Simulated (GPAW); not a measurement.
# Energy-loss spectra of GaP at finite momentum

What would EELS show for GaP at finite q?

Main program and level: GPAW 26.7.0; DFT, PBE, plane-wave PAW (GPAW data sets), scalar-relativistic, RPA, finite momentum transfer.

Most raw output is cut from this account.

**1. Starting point**

Symmetry: F-43m, No. 216, cubic system. Conventional cell: a = 5.451 Å, b = 5.451 Å, c = 5.451 Å, α = 90.00°, β = 90.00°, γ = 90.00°. Ga has 4 P at 2.36 Å nearest. Nearest to P lie 4 Ga at 2.36 Å. Farther neighbours are not listed.

**2. Ground state**

The self-consistent density comes first; it also tells whether there is a gap, which decides the occupations and the need for a Drude term.

This step: DFT, PBE, plane-wave PAW (GPAW data sets), scalar-relativistic, ground state (GPAW 26.7.0).

Contents of gs.py:

```python
from ase import Atoms
from ase.dft.bandgap import bandgap
from gpaw import GPAW, PW, FermiDirac

atoms = Atoms(['Ga', 'P'],
              cell=[[0.000000000000, 2.725250000000, 2.725250000000],
                    [2.725250000000, 0.000000000000, 2.725250000000],
                    [2.725250000000, 2.725250000000, 0.000000000000]],
              scaled_positions=[[0.000000000000, 0.000000000000, 0.000000000000],
                                [0.750000000000, 0.750000000000, 0.750000000000]],
              pbc=[True, True, True])
atoms.calc = GPAW(mode=PW(500), xc='PBE', kpts={'size': (8, 8, 8), 'gamma': True},
                  occupations=FermiDirac(0.05), maxiter=150, txt='gs.txt')
print('energy (eV)', atoms.get_potential_energy())
print('Fermi level (eV)', atoms.calc.get_fermi_level())
print('valence electrons', atoms.calc.get_number_of_electrons())
print('gap (eV)', bandgap(atoms.calc, output=None)[0])
print('direct gap (eV)', bandgap(atoms.calc, direct=True, output=None)[0])
atoms.calc.write('gs.gpw')
```

Started as:

```console
OMP_NUM_THREADS=1 python gs.py
```

Elapsed: 4.3 s, on 1 thread of Arm Neoverse V1, shared host; peak memory 0.13 GiB.

Numbers from this step:

* energy: -9.037 eV
* Fermi energy: 5.757 eV
* gap on the k-mesh: 1.668 eV
* direct gap on the mesh: 1.895 eV
* electrons: 8

There is a gap, 1.67 eV on this mesh (points off the mesh can give less).

**3. Bands for the response**

The response needs many more empty bands than the density does.

This step: DFT, PBE, plane-wave PAW (GPAW data sets), scalar-relativistic, bands at fixed density (GPAW 26.7.0).

Contents of nscf.py:

```python
from ase.dft.bandgap import bandgap
from gpaw import GPAW, FermiDirac

calc = GPAW('gs.gpw').fixed_density(kpts={'size': (15, 15, 15), 'gamma': True}, nbands=46, convergence={'bands': 40},
                                    occupations=FermiDirac(0.001), txt='nscf.txt')
print('gap (eV)', bandgap(calc, output=None)[0])
print('direct gap (eV)', bandgap(calc, direct=True, output=None)[0])
print('top band over the Fermi level (eV)', min(calc.get_eigenvalues(kpt=k)[39] for k in range(len(calc.get_ibz_k_points()))) - calc.get_fermi_level())
calc.write('full.gpw', mode='all')
```

Started as:

```console
OMP_NUM_THREADS=1 python nscf.py
```

Elapsed: 1.8 min, on 1 thread; peak memory 0.25 GiB.

This step gave:

```
gap on the k-mesh : 1.630 eV
```

**4. Loss at finite momentum**

The inverse dielectric function at finite momentum is what electrons and inelastic X-rays measure.

This step: DFT, PBE, plane-wave PAW (GPAW data sets), scalar-relativistic, RPA, finite momentum transfer (GPAW 26.7.0).

Contents of eels.py:

```python
import numpy as np
from gpaw.response.df import DielectricFunction

df = DielectricFunction('full.gpw', frequencies={'type': 'nonlinear', 'domega0': 0.03, 'omega2': 8},
                        ecut=60,
                        eta=0.2,
                        nbands=40,
                        txt='df.txt')
for i, q_c in enumerate([[0.0666666667, 0.0000000000, 0.0000000000], [0.1333333333, 0.0000000000, 0.0000000000], [0.2000000000, 0.0000000000, 0.0000000000], [0.2666666667, 0.0000000000, 0.0000000000], [0.3333333333, 0.0000000000, 0.0000000000], [0.4000000000, 0.0000000000, 0.0000000000]]):
    df.get_eels_spectrum(xc='RPA', q_c=np.array(q_c), filename=f'eels_{i}.csv')
```

Started as:

```console
OMP_NUM_THREADS=1 python eels.py
```

Run time: 1.8 min. Hardware: 1 thread; peak memory 0.27 GiB.

This step gave:

* centre of weight of the strongest loss peak in the window: 17.45 eV

The momentum lies along (-0.58, 0.58, 0.58). Table of loss function −Im 1/ε(q,E) by energy loss; read off at these points:

| energy loss (eV) | q = 0.13 Å⁻¹ | q = 0.27 Å⁻¹ | q = 0.40 Å⁻¹ | q = 0.53 Å⁻¹ | q = 0.67 Å⁻¹ | q = 0.80 Å⁻¹ |
| --- | --- | --- | --- | --- | --- | --- |
| 0.00 | 0 | 0 | 0 | 0 | 0 | 0 |
| 2.50 | 0.0118 | 0.00731 | 0.00605 | 0.00580 | 0.00555 | 0.00505 |
| 5.00 | 0.0678 | 0.0581 | 0.0553 | 0.0479 | 0.0442 | 0.0391 |
| 7.50 | 0.144 | 0.132 | 0.135 | 0.123 | 0.116 | 0.102 |
| 10.00 | 0.292 | 0.285 | 0.288 | 0.251 | 0.239 | 0.211 |
| 12.50 | 0.595 | 0.561 | 0.547 | 0.509 | 0.473 | 0.396 |
| 15.00 | 1.76 | 1.63 | 1.42 | 1.16 | 0.930 | 0.784 |
| 17.50 | 3.22 | 3.09 | 2.91 | 2.53 | 1.98 | 1.49 |
| 17.94 | 3.09 | 3.31 | 3.28 | 2.93 | 2.38 | 1.73 |
| 18.39 | 3.11 | 3.22 | 3.38 | 3.25 | 2.71 | 2.06 |
| 20.00 | 1.58 | 1.72 | 1.92 | 2.22 | 2.56 | 2.48 |
| 22.50 | 0.482 | 0.532 | 0.599 | 0.728 | 0.972 | 1.41 |
| 25.00 | 0.222 | 0.245 | 0.272 | 0.299 | 0.342 | 0.413 |
| 27.50 | 0.172 | 0.151 | 0.134 | 0.126 | 0.130 | 0.148 |
| 30.00 | 0.0619 | 0.0623 | 0.0669 | 0.0727 | 0.0833 | 0.101 |
| 32.50 | 0.0421 | 0.0470 | 0.0522 | 0.0591 | 0.0664 | 0.0745 |
| 35.00 | 0.0345 | 0.0381 | 0.0432 | 0.0509 | 0.0592 | 0.0675 |

The loss function −Im 1/ε(q,E) (q = 0.13 Å⁻¹) has its highest peak at 17.4 eV.

**5. Loss with ALDA**

ALDA on top of RPA lets exchange and correlation respond too.

This step: DFT, PBE, plane-wave PAW (GPAW data sets), scalar-relativistic, linear-response TDDFT with the ALDA kernel, finite momentum transfer (GPAW 26.7.0).

Changes to eels.py since step 4:

```diff
@@ -9,2 +9,2 @@
 for i, q_c in enumerate([[0.0666666667, 0.0000000000, 0.0000000000], [0.1333333333, 0.0000000000, 0.0000000000], [0.2000000000, 0.0000000000, 0.0000000000], [0.2666666667, 0.0000000000, 0.0000000000], [0.3333333333, 0.0000000000, 0.0000000000], [0.4000000000, 0.0000000000, 0.0000000000]]):
-    df.get_eels_spectrum(xc='RPA', q_c=np.array(q_c), filename=f'eels_{i}.csv')
+    df.get_eels_spectrum(xc='ALDA', q_c=np.array(q_c), filename=f'eels_{i}.csv')
```

Started as:

```console
OMP_NUM_THREADS=1 python eels.py
```

It took 1.9 min on 1 thread; peak memory 0.49 GiB.

Read-outs, printed or worked out from the files:

| Item | Value |
| --- | --- |
| centre of weight of the strongest loss peak in the window | 17.55 eV |

The momentum lies along (-0.58, 0.58, 0.58). The loss function −Im 1/ε(q,E) by energy loss; read off at these points:

| energy loss (eV) | q = 0.13 Å⁻¹ | q = 0.27 Å⁻¹ | q = 0.40 Å⁻¹ | q = 0.53 Å⁻¹ | q = 0.67 Å⁻¹ | q = 0.80 Å⁻¹ |
| --- | --- | --- | --- | --- | --- | --- |
| 0.0 | 0 | 0 | 0 | 0 | 0 | 0 |
| 1.0 | 0.00213 | 0.00195 | 0.00180 | 0.00167 | 0.00156 | 0.00145 |
| 2.0 | 0.00554 | 0.00456 | 0.00410 | 0.00384 | 0.00364 | 0.00345 |
| 3.0 | 0.0235 | 0.0153 | 0.0117 | 0.0116 | 0.0115 | 0.0109 |
| 4.0 | 0.0414 | 0.0415 | 0.0359 | 0.0297 | 0.0231 | 0.0216 |
| 5.0 | 0.0650 | 0.0574 | 0.0559 | 0.0503 | 0.0481 | 0.0442 |
| 6.0 | 0.0851 | 0.0950 | 0.0897 | 0.0809 | 0.0711 | 0.0702 |
| 7.0 | 0.116 | 0.112 | 0.102 | 0.104 | 0.103 | 0.0960 |
| 8.0 | 0.167 | 0.173 | 0.175 | 0.155 | 0.148 | 0.142 |
| 9.0 | 0.242 | 0.229 | 0.218 | 0.215 | 0.199 | 0.182 |
| 10.0 | 0.276 | 0.275 | 0.283 | 0.260 | 0.256 | 0.232 |
| 11.0 | 0.343 | 0.351 | 0.336 | 0.346 | 0.319 | 0.310 |
| 12.0 | 0.468 | 0.464 | 0.443 | 0.422 | 0.405 | 0.397 |
| 13.0 | 0.658 | 0.662 | 0.623 | 0.608 | 0.554 | 0.486 |
| 14.0 | 1.09 | 1.01 | 0.897 | 0.814 | 0.765 | 0.707 |
| 15.0 | 1.68 | 1.58 | 1.41 | 1.18 | 0.974 | 0.848 |
| 16.0 | 2.85 | 2.53 | 2.12 | 1.65 | 1.31 | 1.08 |
| 17.0 | 3.42 | 3.26 | 2.90 | 2.38 | 1.86 | 1.47 |
| 17.4 | 3.77 | 3.51 | 3.20 | 2.73 | 2.11 | 1.62 |
| 18.0 | 3.71 | 3.89 | 3.85 | 3.46 | 2.80 | 2.06 |
| 18.3 | 3.70 | 3.80 | 3.92 | 3.73 | 3.05 | 2.34 |
| 19.0 | 3.07 | 3.09 | 3.22 | 3.42 | 3.31 | 2.68 |
| 20.0 | 1.48 | 1.63 | 1.89 | 2.26 | 2.72 | 2.78 |
| 21.0 | 0.798 | 0.894 | 1.06 | 1.34 | 1.74 | 2.22 |
| 22.0 | 0.508 | 0.565 | 0.655 | 0.805 | 1.05 | 1.44 |
| 23.0 | 0.369 | 0.391 | 0.442 | 0.523 | 0.682 | 0.915 |
| 24.0 | 0.244 | 0.276 | 0.314 | 0.360 | 0.419 | 0.529 |
| 25.0 | 0.192 | 0.203 | 0.215 | 0.232 | 0.262 | 0.321 |
| 26.0 | 0.160 | 0.159 | 0.158 | 0.165 | 0.186 | 0.221 |
| 27.0 | 0.137 | 0.125 | 0.113 | 0.111 | 0.120 | 0.146 |
| 28.0 | 0.107 | 0.0990 | 0.0926 | 0.0920 | 0.0980 | 0.114 |
| 29.0 | 0.0639 | 0.0668 | 0.0725 | 0.0796 | 0.0908 | 0.106 |
| 30.0 | 0.0474 | 0.0501 | 0.0566 | 0.0634 | 0.0739 | 0.0896 |
| 31.0 | 0.0401 | 0.0469 | 0.0533 | 0.0624 | 0.0720 | 0.0816 |
| 32.0 | 0.0377 | 0.0438 | 0.0487 | 0.0554 | 0.0629 | 0.0708 |
| 33.0 | 0.0366 | 0.0407 | 0.0474 | 0.0531 | 0.0583 | 0.0662 |
| 34.0 | 0.0336 | 0.0386 | 0.0438 | 0.0493 | 0.0558 | 0.0642 |
| 35.0 | 0.0338 | 0.0359 | 0.0391 | 0.0448 | 0.0521 | 0.0596 |
| 36.0 | 0.0317 | 0.0348 | 0.0379 | 0.0402 | 0.0451 | 0.0505 |

The centre of weight of the strongest loss peak goes from 17.4 to 17.6 eV, at about the same cost with the bands' step included (this step alone took 1.9 min, against 1.8 min).

**6. What came out**

```json
{
  "centre of weight of the strongest loss peak in the window (loss at finite momentum, q = 0.13 per Å)": "17.4 eV",
  "centre of weight of the strongest loss peak in the window (loss with ALDA, q = 0.13 per Å)": "17.6 eV"
}
```

What this shows: The centre of weight of the loss peak changes by under 1 % in “loss with ALDA”. At q = 0.13 Å⁻¹ the loss function has distinct maxima near 17.4 eV and 18.7 eV. Loss at finite momentum: the centre of weight of the main loss peak, taken over the points above half height, moves from 17.4 eV at q = 0.13 Å⁻¹ to 19.9 eV at 0.80 Å⁻¹. Loss with ALDA: the centre of weight of the main loss peak, taken over the points above half height, moves from 17.6 eV at q = 0.13 Å⁻¹ to 19.6 eV at 0.80 Å⁻¹. Heights and fine structure depend on the k-mesh and the broadening typed. The window ends at 36 eV, and stronger loss can lie above it. Excitons are missing, and the PBE gap sets the onset of loss too low as a rule.

[Machine, clock and banner lines and Python warnings are left out of the logs.]

[Logs are printed without paths, hosts, clocks, repeated set-up lines and the standing remarks that a program may print on its own settings, such as how far it seeks lower states.]

[Hosts, paths, dates, database ids (printed as entryN), source tags and the programs' standing remarks are cut or masked in the printed files.]
